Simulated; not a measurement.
# Charge state −1 of Si_N in AlN (P6_3mc)

Aim: the structure, spin and electronic states of Si_N in AlN (P6_3mc) with charge −1. The model is a cell of 72 host atoms with 1 N taken out and 1 Si put in.

Method: plane-wave PAW DFT, r2SCAN; relaxation and single points of a defect supercell at fixed charge in a uniform background.

**1. The starting structure**

The cell holds 72 atoms: 36 Al, 35 N and 1 Si. Cell: a = 9.320 Å, b = 9.320 Å, c = 9.956 Å, α = 90.0°, β = 90.0°, γ = 120.0°. It derives from AlN (space group P6_3mc). Nearest the centre at fractional (0.556, 0.444, 0.440): Si35 at 0.00 Å, Al26 at 1.89 Å, Al58 at 1.89 Å, Al34 at 1.89 Å, Al33 at 1.90 Å, N28 at 3.07 Å, N32 at 3.07 Å, N60 at 3.07 Å. The cell carries charge −1.

As a file:

```xyz
72
Lattice="9.3196 0.0000 0.0000 -4.6598 8.0710 0.0000 0.0000 0.0000 9.9565" Properties=species:S:1:pos:R:3 pbc="T T T"
Al    1.5533    0.8968    2.4852
Al    0.0000    1.7936    4.9743
N     1.5533    0.8968    4.3848
N     0.0000    1.7936    1.8957
Al    1.5533    0.8968    7.4634
Al    0.0000    1.7936    9.9525
N     1.5533    0.8968    9.3631
N     0.0000    1.7936    6.8739
Al    0.0000    3.5871    2.4852
Al   -1.5533    4.4839    4.9743
N     0.0000    3.5871    4.3848
N    -1.5533    4.4839    1.8957
Al    0.0000    3.5871    7.4634
Al   -1.5533    4.4839    9.9525
N     0.0000    3.5871    9.3631
N    -1.5533    4.4839    6.8739
Al   -1.5533    6.2774    2.4852
Al   -3.1065    7.1742    4.9743
N    -1.5533    6.2774    4.3848
N    -3.1065    7.1742    1.8957
Al   -1.5533    6.2774    7.4634
Al   -3.1065    7.1742    9.9525
N    -1.5533    6.2774    9.3631
N    -3.1065    7.1742    6.8739
Al    4.6598    0.8968    2.4852
Al    3.1065    1.7936    4.9743
N     4.6598    0.8968    4.3848
N     3.1065    1.7936    1.8957
Al    4.6598    0.8968    7.4634
Al    3.1065    1.7936    9.9525
N     4.6598    0.8968    9.3631
N     3.1065    1.7936    6.8739
Al    3.1065    3.5871    2.4852
Al    1.5533    4.4839    4.9743
Si    3.1065    3.5871    4.3848
N     1.5533    4.4839    1.8957
Al    3.1065    3.5871    7.4634
Al    1.5533    4.4839    9.9525
N     3.1065    3.5871    9.3631
N     1.5533    4.4839    6.8739
Al    1.5533    6.2774    2.4852
Al    0.0000    7.1742    4.9743
N     1.5533    6.2774    4.3848
N     0.0000    7.1742    1.8957
Al    1.5533    6.2774    7.4634
Al    0.0000    7.1742    9.9525
N     1.5533    6.2774    9.3631
N     0.0000    7.1742    6.8739
Al    7.7663    0.8968    2.4852
Al    6.2130    1.7936    4.9743
N     7.7663    0.8968    4.3848
N     6.2130    1.7936    1.8957
Al    7.7663    0.8968    7.4634
Al    6.2130    1.7936    9.9525
N     7.7663    0.8968    9.3631
N     6.2130    1.7936    6.8739
Al    6.2130    3.5871    2.4852
Al    4.6598    4.4839    4.9743
N     6.2130    3.5871    4.3848
N     4.6598    4.4839    1.8957
Al    6.2130    3.5871    7.4634
Al    4.6598    4.4839    9.9525
N     6.2130    3.5871    9.3631
N     4.6598    4.4839    6.8739
Al    4.6598    6.2774    2.4852
Al    3.1065    7.1742    4.9743
N     4.6598    6.2774    4.3848
N     3.1065    7.1742    1.8957
Al    4.6598    6.2774    7.4634
Al    3.1065    7.1742    9.9525
N     4.6598    6.2774    9.3631
N     3.1065    7.1742    6.8739
```

Screening for the image-charge correction: ε∞ = (4.49, 4.49, 4.72), ε0 = (8.15, 8.15, 9.65), computed on the host (DFPT, PBEsol, on the r2SCAN cell), and a cell off the functional's own equilibrium shifts the ionic part.

The cell's shortest repeat is 9.3 Å.

**2. Relaxing the atoms, r2SCAN**

Random displacements of about 0.05 Å break the site symmetry at the start, so that the relaxation can reach a distorted minimum if there is one. Forces are taken at one point at (¼, ¼, ¼). The cell holds 1 electron more than the neutral one, with a uniform background that keeps it neutral on the whole.

qm1.relax/input.yaml

```yaml
crystal:
  lattice:
    - [9.31956554, 9.0e-08, 0.0]
    - [-4.65978284, 8.07098046, 0.0]
    - [0.0, 0.0, 9.95647772]
  atoms:
    - { symbol: Al, position: [0.22222222, 0.11111111, 0.24960167] }
    - { symbol: Al, position: [0.11111111, 0.22222222, 0.49960167] }
    - { symbol: "N", position: [0.22222222, 0.11111111, 0.44039833] }
    - { symbol: "N", position: [0.11111111, 0.22222222, 0.19039833] }
    - { symbol: Al, position: [0.22222222, 0.11111111, 0.74960167] }
    - { symbol: Al, position: [0.11111111, 0.22222222, 0.99960167] }
    - { symbol: "N", position: [0.22222222, 0.11111111, 0.94039833] }
    - { symbol: "N", position: [0.11111111, 0.22222222, 0.69039833] }
    - { symbol: Al, position: [0.22222222, 0.44444444, 0.24960167] }
    - { symbol: Al, position: [0.11111111, 0.55555556, 0.49960167] }
    - { symbol: "N", position: [0.22222222, 0.44444444, 0.44039833] }
    - { symbol: "N", position: [0.11111111, 0.55555556, 0.19039833] }
    - { symbol: Al, position: [0.22222222, 0.44444444, 0.74960167] }
    - { symbol: Al, position: [0.11111111, 0.55555556, 0.99960167] }
    - { symbol: "N", position: [0.22222222, 0.44444444, 0.94039833] }
    - { symbol: "N", position: [0.11111111, 0.55555556, 0.69039833] }
    - { symbol: Al, position: [0.22222222, 0.77777778, 0.24960167] }
    - { symbol: Al, position: [0.11111111, 0.88888889, 0.49960167] }
    - { symbol: "N", position: [0.22222222, 0.77777778, 0.44039833] }
    - { symbol: "N", position: [0.11111111, 0.88888889, 0.19039833] }
    - { symbol: Al, position: [0.22222222, 0.77777778, 0.74960167] }
    - { symbol: Al, position: [0.11111111, 0.88888889, 0.99960167] }
    - { symbol: "N", position: [0.22222222, 0.77777778, 0.94039833] }
    - { symbol: "N", position: [0.11111111, 0.88888889, 0.69039833] }
    - { symbol: Al, position: [0.55555556, 0.11111111, 0.24960167] }
    - { symbol: Al, position: [0.44444444, 0.22222222, 0.49960167] }
    - { symbol: "N", position: [0.55555556, 0.11111111, 0.44039833] }
    - { symbol: "N", position: [0.44444444, 0.22222222, 0.19039833] }
    - { symbol: Al, position: [0.55555556, 0.11111111, 0.74960167] }
    - { symbol: Al, position: [0.44444444, 0.22222222, 0.99960167] }
    - { symbol: "N", position: [0.55555556, 0.11111111, 0.94039833] }
    - { symbol: "N", position: [0.44444444, 0.22222222, 0.69039833] }
    - { symbol: Al, position: [0.55555556, 0.44444444, 0.24960167] }
    - { symbol: Al, position: [0.44444444, 0.55555556, 0.49960167] }
    - { symbol: Si, position: [0.55555556, 0.44444444, 0.44039833] }
    - { symbol: "N", position: [0.44444444, 0.55555556, 0.19039833] }
    - { symbol: Al, position: [0.55555556, 0.44444444, 0.74960167] }
    - { symbol: Al, position: [0.44444444, 0.55555556, 0.99960167] }
    - { symbol: "N", position: [0.55555556, 0.44444444, 0.94039833] }
    - { symbol: "N", position: [0.44444444, 0.55555556, 0.69039833] }
    - { symbol: Al, position: [0.55555556, 0.77777778, 0.24960167] }
    - { symbol: Al, position: [0.44444444, 0.88888889, 0.49960167] }
    - { symbol: "N", position: [0.55555556, 0.77777778, 0.44039833] }
    - { symbol: "N", position: [0.44444444, 0.88888889, 0.19039833] }
    - { symbol: Al, position: [0.55555556, 0.77777778, 0.74960167] }
    - { symbol: Al, position: [0.44444444, 0.88888889, 0.99960167] }
    - { symbol: "N", position: [0.55555556, 0.77777778, 0.94039833] }
    - { symbol: "N", position: [0.44444444, 0.88888889, 0.69039833] }
    - { symbol: Al, position: [0.88888889, 0.11111111, 0.24960167] }
    - { symbol: Al, position: [0.77777778, 0.22222222, 0.49960167] }
    - { symbol: "N", position: [0.88888889, 0.11111111, 0.44039833] }
    - { symbol: "N", position: [0.77777778, 0.22222222, 0.19039833] }
    - { symbol: Al, position: [0.88888889, 0.11111111, 0.74960167] }
    - { symbol: Al, position: [0.77777778, 0.22222222, 0.99960167] }
    - { symbol: "N", position: [0.88888889, 0.11111111, 0.94039833] }
    - { symbol: "N", position: [0.77777778, 0.22222222, 0.69039833] }
    - { symbol: Al, position: [0.88888889, 0.44444444, 0.24960167] }
    - { symbol: Al, position: [0.77777778, 0.55555556, 0.49960167] }
    - { symbol: "N", position: [0.88888889, 0.44444444, 0.44039833] }
    - { symbol: "N", position: [0.77777778, 0.55555556, 0.19039833] }
    - { symbol: Al, position: [0.88888889, 0.44444444, 0.74960167] }
    - { symbol: Al, position: [0.77777778, 0.55555556, 0.99960167] }
    - { symbol: "N", position: [0.88888889, 0.44444444, 0.94039833] }
    - { symbol: "N", position: [0.77777778, 0.55555556, 0.69039833] }
    - { symbol: Al, position: [0.88888889, 0.77777778, 0.24960167] }
    - { symbol: Al, position: [0.77777778, 0.88888889, 0.49960167] }
    - { symbol: "N", position: [0.88888889, 0.77777778, 0.44039833] }
    - { symbol: "N", position: [0.77777778, 0.88888889, 0.19039833] }
    - { symbol: Al, position: [0.88888889, 0.77777778, 0.74960167] }
    - { symbol: Al, position: [0.77777778, 0.88888889, 0.99960167] }
    - { symbol: "N", position: [0.88888889, 0.77777778, 0.94039833] }
    - { symbol: "N", position: [0.77777778, 0.88888889, 0.69039833] }
  host:
    repeats: [3, 3, 2]
    atoms:
      - { symbol: Al, position: [0.66666667, 0.33333333, 0.49920333] }
      - { symbol: Al, position: [0.33333333, 0.66666667, 0.99920333] }
      - { symbol: "N", position: [0.66666667, 0.33333333, 0.88079667] }
      - { symbol: "N", position: [0.33333333, 0.66666667, 0.38079667] }
total_charge: -1
basis:
  ecutwfc: 500
  xc_grid: 2
hamiltonian:
  xc: r2scan
  pseudopotentials: { kind: paw, paw: { folder: soft_1 } }
kpoints:
  mp_grid: { grid: [1, 1, 1], shift: [0.25, 0.25, 0.25] }
scf:
  occupations: { method: fixed }
  max_iter: 60
output:
  forces: true
  charged_corrections:
    epsilon: [4.49, 4.49, 4.72]
    static_epsilon: [8.15, 8.15, 9.65]
    defect_position: [0.555556, 0.444444, 0.440398]
relax:
  f_tol: 0.02
  max_steps: 80
  random_displacement: { amplitude: 0.05, seed: 4855 }
checkpoint:
  write: "../qm1.relax.run"
  compress: false
  write_wavefunctions: true
  write_every: 100000
```

Launch:

```bash
dft run input.yaml --threads 4 --pin off --max-ram 7536MiB --backend cpu --events-out ev --progress --plain --runs-dir out
```

Numbers of over 12 decimals in the logs are rounded to 6 here.

Output:

```text
[... repeated set-up lines and file paths are left out, and long positions are rounded to six places ...]
Engine: dft, aarch64-unknown-linux-gnu
Pseudopotentials: kind: paw
Pseudopotential: Al, paw, valence charge 3, recommended cutoff 500 eV (meta_gga), soft_1/Al.paw
Pseudopotential: N, paw, valence charge 5, recommended cutoff 500 eV (meta_gga), soft_1/N.paw
Pseudopotential: Si, paw, valence charge 4, recommended cutoff 500 eV (meta_gga), soft_1/Si.paw
Functional definition: r2SCAN
  parameter k0 = 0.174
  parameter k1 = 0.065
  parameter a1 = 4.9479
  exchange = r2scan_x(k0 = k0, k1 = k1, a1 = a1)
  correlation = r2scan_c
Crystal: 72 atoms, lattice volume = 748.907 Å³
Basis set: ecut = 500 eV, 18913 PW (Γ), exchange–correlation on 144×144×150 points (8 copies of the dense FFT grid, shifted against one another)
Bands: 216, of which v1, the nominal top of the filled ones, is band 144 counted from 1 (143 counted from 0)
Symmetry: 1 space group operations
k-points: 1
Non-local potential: Al, projectors of the file, l = 0: 2, l = 1: 2, l = 2: 1
Non-local potential: N, projectors of the file, l = 0: 2, l = 1: 2, l = 2: 1
Non-local potential: Si, projectors of the file, l = 0: 2, l = 1: 2, l = 2: 1
PAW form: soft (Blöchl's): semilocal exchange-correlation on the pseudo side does not see the compensation charge
PAW frozen core: Al, regenerated for the run's functional (the file was generated under x = pbe(κ = 0.804, μ = 0.219515), c = pbe(β = 0.066725))
PAW frozen core: N, regenerated for the run's functional (the file was generated under x = pbe(κ = 0.804, μ = 0.219515), c = pbe(β = 0.066725))
PAW frozen core: Si, regenerated for the run's functional (the file was generated under x = pbe(κ = 0.804, μ = 0.219515), c = pbe(β = 0.066725))
PAW one-centre angular grid: Al, 302 points (default); XC on 160 Gauss nodes
PAW one-centre angular grid: N, 302 points (default); XC on 160 Gauss nodes
PAW one-centre angular grid: Si, 302 points (default); XC on 160 Gauss nodes
Initial density: superposition of atomic densities (chi_scale 0.1, normalization cell, long waves kept (reshape's long-wave potential 0.33 eV rms))
Initial wavefunctions: pseudopotential atomic-orbital guess
Functional: x = r2scan, c = r2scan; τ floored in thin density (d = 2e-4 eV/Å³)
SCF iter   1: F=—  HF=-33690.245061 eV  |F-HF|=—  |Δ(HF+E_count)|=         —  Δρ=1.28e-1  dr2=1.60e2  dr2_τ=1.81e1  ethr=3.10e-3  ⟨swp⟩=6.0  Hψ=715  notcnv=0  defer=69
preconditioner: auto → Resta (q_TF=auto, 2.327 Å⁻¹)  ε∞=3.4  [insulator: Δε(μ)=5.502 eV  Ē_g=15.019 eV  n_scr=156 (ndim 8)  ℏωp=23.0 eV  f_vac=0.000  ε∞_Penn≈3.4]
SCF iter   2: F=—  HF=-33651.858341 eV  |F-HF|=—  |Δ(HF+E_count)|=    3.84e1  Δρ=4.71e-2  dr2=1.51e1  dr2_τ=3.21e0  ethr=3.10e-3  ⟨swp⟩=4.0  Hψ=472  notcnv=0  defer=68
SCF iter   3: F=—  HF=-33654.328225 eV  |F-HF|=—  |Δ(HF+E_count)|=    2.47e0  Δρ=2.24e-2  dr2=2.92e0  dr2_τ=1.66e-1  ethr=3.10e-3  ⟨swp⟩=3.0  Hψ=349  notcnv=0  defer=66
SCF iter   4: F=—  HF=-33654.495700 eV  |F-HF|=—  |Δ(HF+E_count)|=   1.67e-1  Δρ=3.21e-3  dr2=4.92e-2  dr2_τ=6.01e-3  ethr=1.01e-3  ⟨swp⟩=2.0  Hψ=340  notcnv=0  defer=66
SCF iter   5: F=—  HF=-33654.506074 eV  |F-HF|=—  |Δ(HF+E_count)|=   1.04e-2  Δρ=8.66e-4  dr2=5.54e-3  dr2_τ=8.10e-4  ethr=1.71e-5  ⟨swp⟩=3.0  Hψ=276  notcnv=0  defer=70
SCF iter   6: F=—  HF=-33654.504926 eV  |F-HF|=—  |Δ(HF+E_count)|=   1.15e-3  Δρ=2.98e-4  dr2=6.07e-4  dr2_τ=8.20e-5  ethr=1.92e-6  ⟨swp⟩=2.0  Hψ=332  notcnv=0  defer=70
SCF iter   7: F=—  HF=-33654.504951 eV  |F-HF|=—  |Δ(HF+E_count)|=   2.45e-5  Δρ=5.71e-5  dr2=2.00e-5  dr2_τ=1.40e-6  ethr=2.11e-7  ⟨swp⟩=2.0  Hψ=294  notcnv=0  defer=70
SCF iter   8: F=-33654.504955 eV  HF=-33654.504958 eV  |F-HF|=2.20e-6  |Δ(HF+E_count)|=   6.79e-6  Δρ=2.16e-5  dr2=3.24e-6  dr2_τ=4.90e-7  ethr=3.47e-9  ⟨swp⟩=4.0  Hψ=511  notcnv=0
SCF 1 converged in 8 iterations: F = -33654.504955 eV  dr2 = 3.24e-6
  greatest PAW one-centre occupation: 0.804 electrons in one spin orbital (limit 2), on the N atom at site 59 (counted from 0), in its partial waves of l = 0
relax step   1: F+E_penalty+E_count = -33654.50495538 eV  Δ(F+E_penalty+E_count) = +0.000e0 eV  max|allowed force component| = 1.034e1 eV/Å  Δτ_max = 0.0000 Å  (8 SCF iters, dr2 threshold 1.00e-5 eV, accepted)
[... the SCF cycles and remarks between the steps are left out from here to the last step ...]
relax step   2: F+E_penalty+E_count = -33660.43765994 eV  Δ(F+E_penalty+E_count) = -5.933e0 eV  max|allowed force component| = 2.278e0 eV/Å  Δτ_max = 0.1948 Å  (6 SCF iters, dr2 threshold 1.00e-4 eV, accepted)
relax step   3: F+E_penalty+E_count = -33661.97784548 eV  Δ(F+E_penalty+E_count) = -1.540e0 eV  max|allowed force component| = 4.129e-1 eV/Å  Δτ_max = 0.1556 Å  (6 SCF iters, dr2 threshold 1.00e-4 eV, accepted)
relax step   4: F+E_penalty+E_count = -33662.00334156 eV  Δ(F+E_penalty+E_count) = -2.550e-2 eV  max|allowed force component| = 2.940e-1 eV/Å  Δτ_max = 0.0431 Å  (5 SCF iters, dr2 threshold 1.07e-5 eV, accepted)
relax step   5: F+E_penalty+E_count = -33662.00894613 eV  Δ(F+E_penalty+E_count) = -5.605e-3 eV  max|allowed force component| = 5.753e-2 eV/Å  Δτ_max = 0.0281 Å  (5 SCF iters, dr2 threshold 5.40e-6 eV, accepted)
relax step   6: F+E_penalty+E_count = -33662.00673945 eV  Δ(F+E_penalty+E_count) = +2.207e-3 eV  max|allowed force component| = 7.099e-2 eV/Å  Δτ_max = 0.0060 Å  (6 SCF iters, rejected (line search))
SCF iter   1: F=—  HF=-33662.010851 eV  |F-HF|=—  |Δ(HF+E_count)|=         —  Δρ=5.18e-4  dr2=2.45e-3  dr2_τ=9.90e-3  ethr=8.50e-6  ⟨swp⟩=5.0  Hψ=420  notcnv=0  defer=70
SCF iter   2: F=—  HF=-33662.010153 eV  |F-HF|=—  |Δ(HF+E_count)|=   6.98e-4  Δρ=3.07e-4  dr2=8.01e-4  dr2_τ=9.71e-6  ethr=8.51e-7  ⟨swp⟩=2.0  Hψ=336  notcnv=0  defer=70
SCF iter   3: F=—  HF=-33662.009900 eV  |F-HF|=—  |Δ(HF+E_count)|=   2.54e-4  Δρ=5.57e-5  dr2=1.35e-5  dr2_τ=1.72e-6  ethr=2.78e-7  ⟨swp⟩=2.0  Hψ=284  notcnv=0  defer=64
SCF iter   4: F=—  HF=-33662.009425 eV  |F-HF|=—  |Δ(HF+E_count)|=   4.75e-4  Δρ=1.85e-5  dr2=1.94e-6  dr2_τ=2.56e-7  ethr=4.68e-9  ⟨swp⟩=2.0  Hψ=295  notcnv=0  defer=64
SCF iter   5: F=—  HF=-33662.009426 eV  |F-HF|=—  |Δ(HF+E_count)|=   7.70e-7  Δρ=7.37e-6  dr2=4.18e-7  dr2_τ=6.60e-8  ethr=6.74e-10  ⟨swp⟩=2.0  Hψ=296  notcnv=0  defer=64
SCF iter   6: F=-33662.009425 eV  HF=-33662.009425 eV  |F-HF|=3.90e-9  |Δ(HF+E_count)|=   8.52e-8  Δρ=9.80e-7  dr2=5.40e-9  dr2_τ=4.61e-10  ethr=3.47e-11  ⟨swp⟩=4.0  Hψ=509  notcnv=0
SCF 7 converged in 6 iterations: F = -33662.009425 eV  dr2 = 5.40e-9
relax step   7: F+E_penalty+E_count = -33662.00942549 eV  Δ(F+E_penalty+E_count) = -4.794e-4 eV  max|allowed force component| = 7.114e-3 eV/Å  Δτ_max = 0.0029 Å  (6 SCF iters, accepted)
NSCF: frozen V_eff on 1 k-points
the band table was solved once a step of the walk had ended and its energy, with any forces and stress, was formed, with the checks that follow a solve (1193 applications of the Hamiltonian). They found nothing against the state; [...]
iter 1 solved again at ethr=1.89e-12 eV; its pass at ethr=3.10e-3 eV (dr2=5.44e-9 eV) is discarded
SCF iter   1: F=—  HF=-33662.009425 eV  |F-HF|=—  |Δ(HF+E_count)|=         —  Δρ=9.81e-7  dr2=5.41e-9  dr2_τ=4.57e-10  ethr=1.89e-12  ⟨swp⟩=2.0  Hψ=745  notcnv=0
SCF iter   2: F=-33662.009425 eV  HF=-33662.009425 eV  |F-HF|=2.20e-9  |Δ(HF+E_count)|=   2.74e-9  Δρ=5.78e-7  dr2=1.83e-9  dr2_τ=7.13e-11  ethr=1.88e-12  ⟨swp⟩=2.0  Hψ=364  notcnv=0
SCF 8 converged in 2 iterations: F = -33662.009425 eV  dr2 = 1.83e-9
NSCF: frozen V_eff on 1 k-points
the band table was solved once a step of the walk had ended and its energy, with any forces and stress, was formed, with the checks that follow a solve (780 applications of the Hamiltonian). They found nothing against the state; [...]
SCF converged after 2 iterations
Free energy (F): -33662.009425 eV
Harris-Foulkes:  -33662.009425 eV  (|F-HF|=2.20e-9)
Internal energy: -33662.009425 eV  (E = F + TS)
E sigma→0 (E₀):  -33662.009425 eV
Fermi energy:    9.101569 eV
--- Per-component energies (eV) ---
  E_band       = 457.383746
  E_kinetic    = 5630.212117
  E_local      = -7482.687935  (includes V_loc(G=0)·N_el)
  E_nonlocal   = 1571.266211
  E_hartree    = 2811.411666
  E_xc         = -3479.068374
  E_vxc        = -4236.790995  (∫ρ·V_xc dr)
  E_paw        = -22173.261173  (= ΣΔE_a)
  E_vpaw       = -871.838182  (= ΣTr[D̂ρ^β])
  E_aug_tail   = 0.000345  (compensation charges beyond the density's cutoff)
  E_vtau       = 224.398836  (kinetic-family band-sum trace: ∫τ·v_τ [+ j·A + Jᵃ·Aᵃ] dr)
  E_ewald      = -10536.607189
  E_core_change = -3.275093  (= ΣΔE_core)
  E_smearing   = -0.000000  (= −TS)
  E_closure    = 0.000000  (closes the sum)
  E_deformation_potential = -17.430775  (in the stress; not in F)
  Σ components = -33662.009425   (vs F -33662.009425, Δ=0.00e0)
--- Forces (eV/Å), atoms counted from 1 ---
  atom   1  Al    -0.00217434    -0.00150734     0.00246164
  atom   2  Al     0.00124395     0.00088598     0.00047391
  [... 23 atoms left out ...]
  atom  26  Al    -0.00122387     0.00161046     0.00000631
  [... 1 atom left out ...]
  atom  28  N     -0.00023226     0.00470455     0.00084173
  [... 3 atoms left out ...]
  atom  32  N      0.00041888    -0.00430217     0.00249228
  atom  33  Al    -0.00003212     0.00087685    -0.00221536
  atom  34  Al     0.00282471    -0.00010756    -0.00084015
  atom  35  Si    -0.00059427     0.00073952     0.00646433
  [... 4 atoms left out ...]
  atom  40  N     -0.00254748     0.00173394     0.00326639
  [... 17 atoms left out ...]
  atom  58  Al    -0.00101177    -0.00102773    -0.00031670
  [... 1 atom left out ...]
  atom  60  N     -0.00456390    -0.00330135    -0.00071214
  [... 3 atoms left out ...]
  atom  64  N      0.00219233     0.00146540     0.00219120
  [... 8 atoms left out ...]
  max |Σ_I F_I| component: 8.11e-3 eV/Å
--- Charged-cell corrections in eV (Makov–Payne, q = -1.000 e, ε = [8.150, 8.150, 9.650]) ---
  F (periodic)     = -33662.009425  (uncorrected; the corrections below are reported, never added to it)
  E_corr1          = +0.262777  (monopole, q²α_M/2ε̄L, of the cell on which ε is isotropic)
  F Makov-Payne    = -33661.746648  (F + E_corr1; no measured alignment; for a localised charge, not one spread in a band: unchecked)
  no potential alignment in this run, which stands beside a crystal: run the host's input off dft write-host-input, and read the two finished runs by dft place-levels (neither reads a slab, a wire or a sheet, whose cell leaves a vacuum)
--- Band table (eV) ---
  k-point 0: bands = ["-8.7654", "-8.4761", "-8.3843", "-8.2811", [... 208 left out ...] "17.9148", "18.0204", "18.0988", "18.2579"]
--- Relaxed structure (7 steps of the walk, 6 accepted, 0 SCFs on fresh bases) ---
  F+E_penalty+E_count = -33662.00942549 eV   max|allowed force component| = 7.114e-3 eV/Å
  atoms:
    - { symbol: Al, position: [0.225988, 0.113069, 0.250570] }
    - { symbol: Al, position: [0.114230, 0.224195, 0.499370] }
    [... 23 atoms left out ...]
    - { symbol: Al, position: [0.430018, 0.192763, 0.512655] }
    [... 1 atom left out ...]
    - { symbol: N, position: [0.441198, 0.214710, 0.176355] }
    [... 3 atoms left out ...]
    - { symbol: N, position: [0.439419, 0.211219, 0.702385] }
    - { symbol: Al, position: [0.556278, 0.445049, 0.214281] }
    - { symbol: Al, position: [0.429833, 0.571465, 0.512654] }
    - { symbol: Si, position: [0.555930, 0.445312, 0.437495] }
    [... 4 atoms left out ...]
    - { symbol: N, position: [0.439475, 0.561762, 0.702305] }
    [... 17 atoms left out ...]
    - { symbol: Al, position: [0.808524, 0.571317, 0.512601] }
    [... 1 atom left out ...]
    - { symbol: N, position: [0.786611, 0.560098, 0.176374] }
    [... 3 atoms left out ...]
    - { symbol: N, position: [0.790096, 0.561922, 0.702341] }
    [... 8 atoms left out ...]
```

Wall time 96 s (4 threads of Arm Neoverse V1, shared host); peak memory 1.6 GiB.

(Part 1 of 2 ends here.)

[Logs are printed without paths, hosts, clocks, repeated set-up lines and the standing remarks that a program may print on its own settings, such as how far it seeks lower states.]

[Hosts, paths, dates, database ids (printed as entryN), source tags and the programs' standing remarks are cut or masked in the printed files.]

[A defect's name tells the site on which it was built; relaxed atoms can leave that site.]

[For some hosts the program warned that the k-mesh of the response run may be too coarse for force constants and the static dielectric constant; such warnings are not shown here.]
